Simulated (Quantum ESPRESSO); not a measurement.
# SiC (Moissanite): zone-centre phonons, part 3 of 3

Aim: the zone-centre modes of SiC (Moissanite).

Quantum ESPRESSO 7.5; DFT LDA, scalar-relativistic, plane waves, PseudoDojo norm-conserving pseudopotentials.

So far. Step 5 (Zone-centre response): The acoustic modes at Γ come out as far as 0.3 cm⁻¹ from zero, where they should vanish, a small numerical error; the Born charges miss their sum rule by 0.024 e, which is fair. Step 6 (Modes with the sum rule): The rule moves no optical mode by more than 0.1 cm⁻¹. The relaxed cell has a = 3.053, c = 5.010 Å (conventional setting).

## 7. The LO-TO splitting (1 0 0)

A longitudinal polar mode sets up a macroscopic field that stiffens it; the term hangs on the direction from which q goes to zero.

dynmat.in reads:

```
&input
   fildyn = 'g.dyn'
   asr = 'crystal'
   fileig = 'dynmat.eig'
   q(1) = 1.0
   q(2) = 0.0
   q(3) = 0.0
/
```

Run with:

```console
> dynmat.x -in dynmat.in > dynmat.out
```

What it wrote:

```text
[banner, memory and clock lines left out]
Program DYNMAT v.7.5

     Reading Dynamical Matrix from file g.dyn
     ...Force constants read
     ...epsilon and Z* read
     Acoustic Sum Rule: || Z*(ASR) - Z*(orig)|| =    1.678661E-02
     Acoustic Sum Rule: ||dyn(ASR) - dyn(orig)||=    1.250610E-06

     Polarizability (A^3 units)
     multiply by 0.333787 for Clausius-Mossotti correction
        18.941079    0.000000    0.000000
         0.000000   18.941079    0.000000
         0.000000    0.000000   19.919844

     IR activities are in (D/A)^2/amu units

# mode   [cm-1]    [THz]      IR
    1     -0.00   -0.0000    0.0000
    2     -0.00   -0.0000    0.0000
    3      0.00    0.0000    0.0000
    4    258.89    7.7613    0.0000
    5    258.89    7.7613    0.0000
    6    599.71   17.9789    0.0000
    7    769.57   23.0713    0.0000
    8    769.57   23.0713    0.0000
    9    772.59   23.1617   45.6137
   10    802.68   24.0637   39.6418
   11    844.15   25.3071    0.0000
   12    973.61   29.1882   39.6418

[end of the log left out, with the tail of the file of modes that dynmat.x writes under the same name]
```

It took 0.5 s on 1 thread of Arm Neoverse V1, shared host.

This step gave:

```yaml
highest_mode_moved_by_the_lo_to_term: 973.6 cm⁻¹
```

Zone-centre frequencies as printed; negative means imaginary. Modes:

```
mode  frequency (cm⁻¹)
   1                 0
   2                 0
   3                 0
   4             258.9
   5             258.9
   6             599.7
   7             769.6
   8             769.6
   9             772.6
  10             802.7
  11             844.1
  12             973.6
```

The field moves one mode, from 803 to 974 cm⁻¹; the others stay.

## 8. The LO-TO splitting (0 0 1)

dynmat.in reads:

```
&input
   fildyn = 'g.dyn'
   asr = 'crystal'
   fileig = 'dynmat.eig'
   q(1) = 0.0
   q(2) = 0.0
   q(3) = 1.0
/
```

Run with:

```console
> dynmat.x -in dynmat.in > dynmat.out
```

What it wrote:

```text
[banner, memory and clock lines left out]
Program DYNMAT v.7.5

     Reading Dynamical Matrix from file g.dyn
     ...Force constants read
     ...epsilon and Z* read
     Acoustic Sum Rule: || Z*(ASR) - Z*(orig)|| =    1.678661E-02
     Acoustic Sum Rule: ||dyn(ASR) - dyn(orig)||=    1.250610E-06

     Polarizability (A^3 units)
     multiply by 0.333787 for Clausius-Mossotti correction
        18.941079    0.000000    0.000000
         0.000000   18.941079    0.000000
         0.000000    0.000000   19.919844

     IR activities are in (D/A)^2/amu units

# mode   [cm-1]    [THz]      IR
    1     -0.00   -0.0000    0.0000
    2      0.00    0.0000    0.0000
    3      0.00    0.0000    0.0000
    4    258.89    7.7613    0.0000
    5    258.89    7.7613    0.0000
    6    599.71   17.9789    0.0000
    7    769.57   23.0713    0.0000
    8    769.57   23.0713    0.0000
    9    802.68   24.0637   39.6418
   10    802.68   24.0637   39.6418
   11    844.15   25.3071    0.0000
   12    965.14   28.9342   45.6137

[end of the log left out, with the tail of the file of modes that dynmat.x writes under the same name]
```

Elapsed: 0.56 s, on 1 thread.

Read from the output:

```
highest mode moved by the LO-TO term : 965.1 cm⁻¹
```

Zone-centre frequencies as printed; negative means imaginary. Modes:

```
mode  frequency (cm⁻¹)
   1                 0
   2                 0
   3                 0
   4             258.9
   5             258.9
   6             599.7
   7             769.6
   8             769.6
   9             802.7
  10             802.7
  11             844.1
  12             965.1
```

The field moves one mode, from 773 to 965 cm⁻¹; the others stay.

## 9. The LO-TO splitting (1 1 1)

dynmat.in reads:

```
&input
   fildyn = 'g.dyn'
   asr = 'crystal'
   fileig = 'dynmat.eig'
   q(1) = 1.0
   q(2) = 1.0
   q(3) = 1.0
/
```

Run with:

```console
> dynmat.x -in dynmat.in > dynmat.out
```

What it wrote:

```text
[banners, grids, parts of the stress and lines that vanish by symmetry left out]
[banner, memory and clock lines left out]
Program DYNMAT v.7.5

     Reading Dynamical Matrix from file g.dyn
     ...Force constants read
     ...epsilon and Z* read
     Acoustic Sum Rule: || Z*(ASR) - Z*(orig)|| =    1.678661E-02
     Acoustic Sum Rule: ||dyn(ASR) - dyn(orig)||=    1.250610E-06

     Polarizability (A^3 units)
     multiply by 0.333787 for Clausius-Mossotti correction
        18.941079    0.000000    0.000000
         0.000000   18.941079    0.000000
         0.000000    0.000000   19.919844

     IR activities are in (D/A)^2/amu units

# mode   [cm-1]    [THz]      IR
    1     -0.00   -0.0000    0.0000
    2     -0.00   -0.0000    0.0000
[...]
11    844.15   25.3071    0.0000
   12    970.99   29.1095   41.4331

[end of the log left out, with the tail of the file of modes that dynmat.x writes under the same name]
```

It took 0.58 s on 1 thread.

This step gave:

- highest mode moved by the LO-TO term: 971.0 cm⁻¹

Zone-centre frequencies as printed; negative means imaginary. Modes:

```
mode  frequency (cm⁻¹)
   1                 0
   2                 0
   3                 0
   4             258.9
   5             258.9
   6             599.7
   7             769.6
   8             769.6
   9             782.7
  10             802.7
  11             844.1
  12               971
```

The field moves 2 modes; the highest of them now lies at 971 cm⁻¹, where the highest that moved away lay at 803.

## 10. Summary of results

| Quantity | Value |
| --- | --- |
| space group after relaxation | P6_3mc |
| volume per atom | 10.1 Å³ |
| gap on the k-mesh | 2.14 eV |
| highest optical zone-centre mode (no LO-TO term) | 844.1 cm⁻¹ |
| lowest optical zone-centre mode | 258.9 cm⁻¹ |
| highest mode moved by the LO-TO term | 973.6 cm⁻¹ |
| mean high-frequency dielectric constant | 6.99 |
| largest Born charge in size (third of the trace) | 2.76 e |
| mean static dielectric constant | 10.5 |
| imaginary optical modes at the zone centre (no q mesh in this session) | none |

What this shows: At the LDA level the optical modes of SiC (Moissanite) at the zone centre (no LO-TO term) run from 259 to 844 cm⁻¹. Along the directions run, the highest mode that the macroscopic field moves lies at 974 cm⁻¹. Lattice motion raises the mean dielectric constant from 6.988 to 10.49. Of the 9 optical modes, 4 are Raman active alone, 2 are silent and 3 are both infrared and Raman active. Left out of this account: PBE with PseudoDojo NC, since it is gradient-corrected and no frozen-mode check or second program bears its response out. What is said of the levels holds for those shown. These are harmonic frequencies at zero temperature: anharmonic shifts and linewidths and thermal expansion are left out. The relaxation ran at 74 Ry, under the 82 Ry recommended for these files; the stress of so short a basis can leave the cell about one per cent too small.

[Host names and launcher messages were left out of these logs when they were recorded.]

[Logs are printed without paths, hosts, clocks, repeated set-up lines and the standing remarks that a program may print on its own settings, such as how far it seeks lower states.]

[Hosts, paths, dates, database ids (printed as entryN), source tags and the programs' standing remarks are cut or masked in the printed files.]
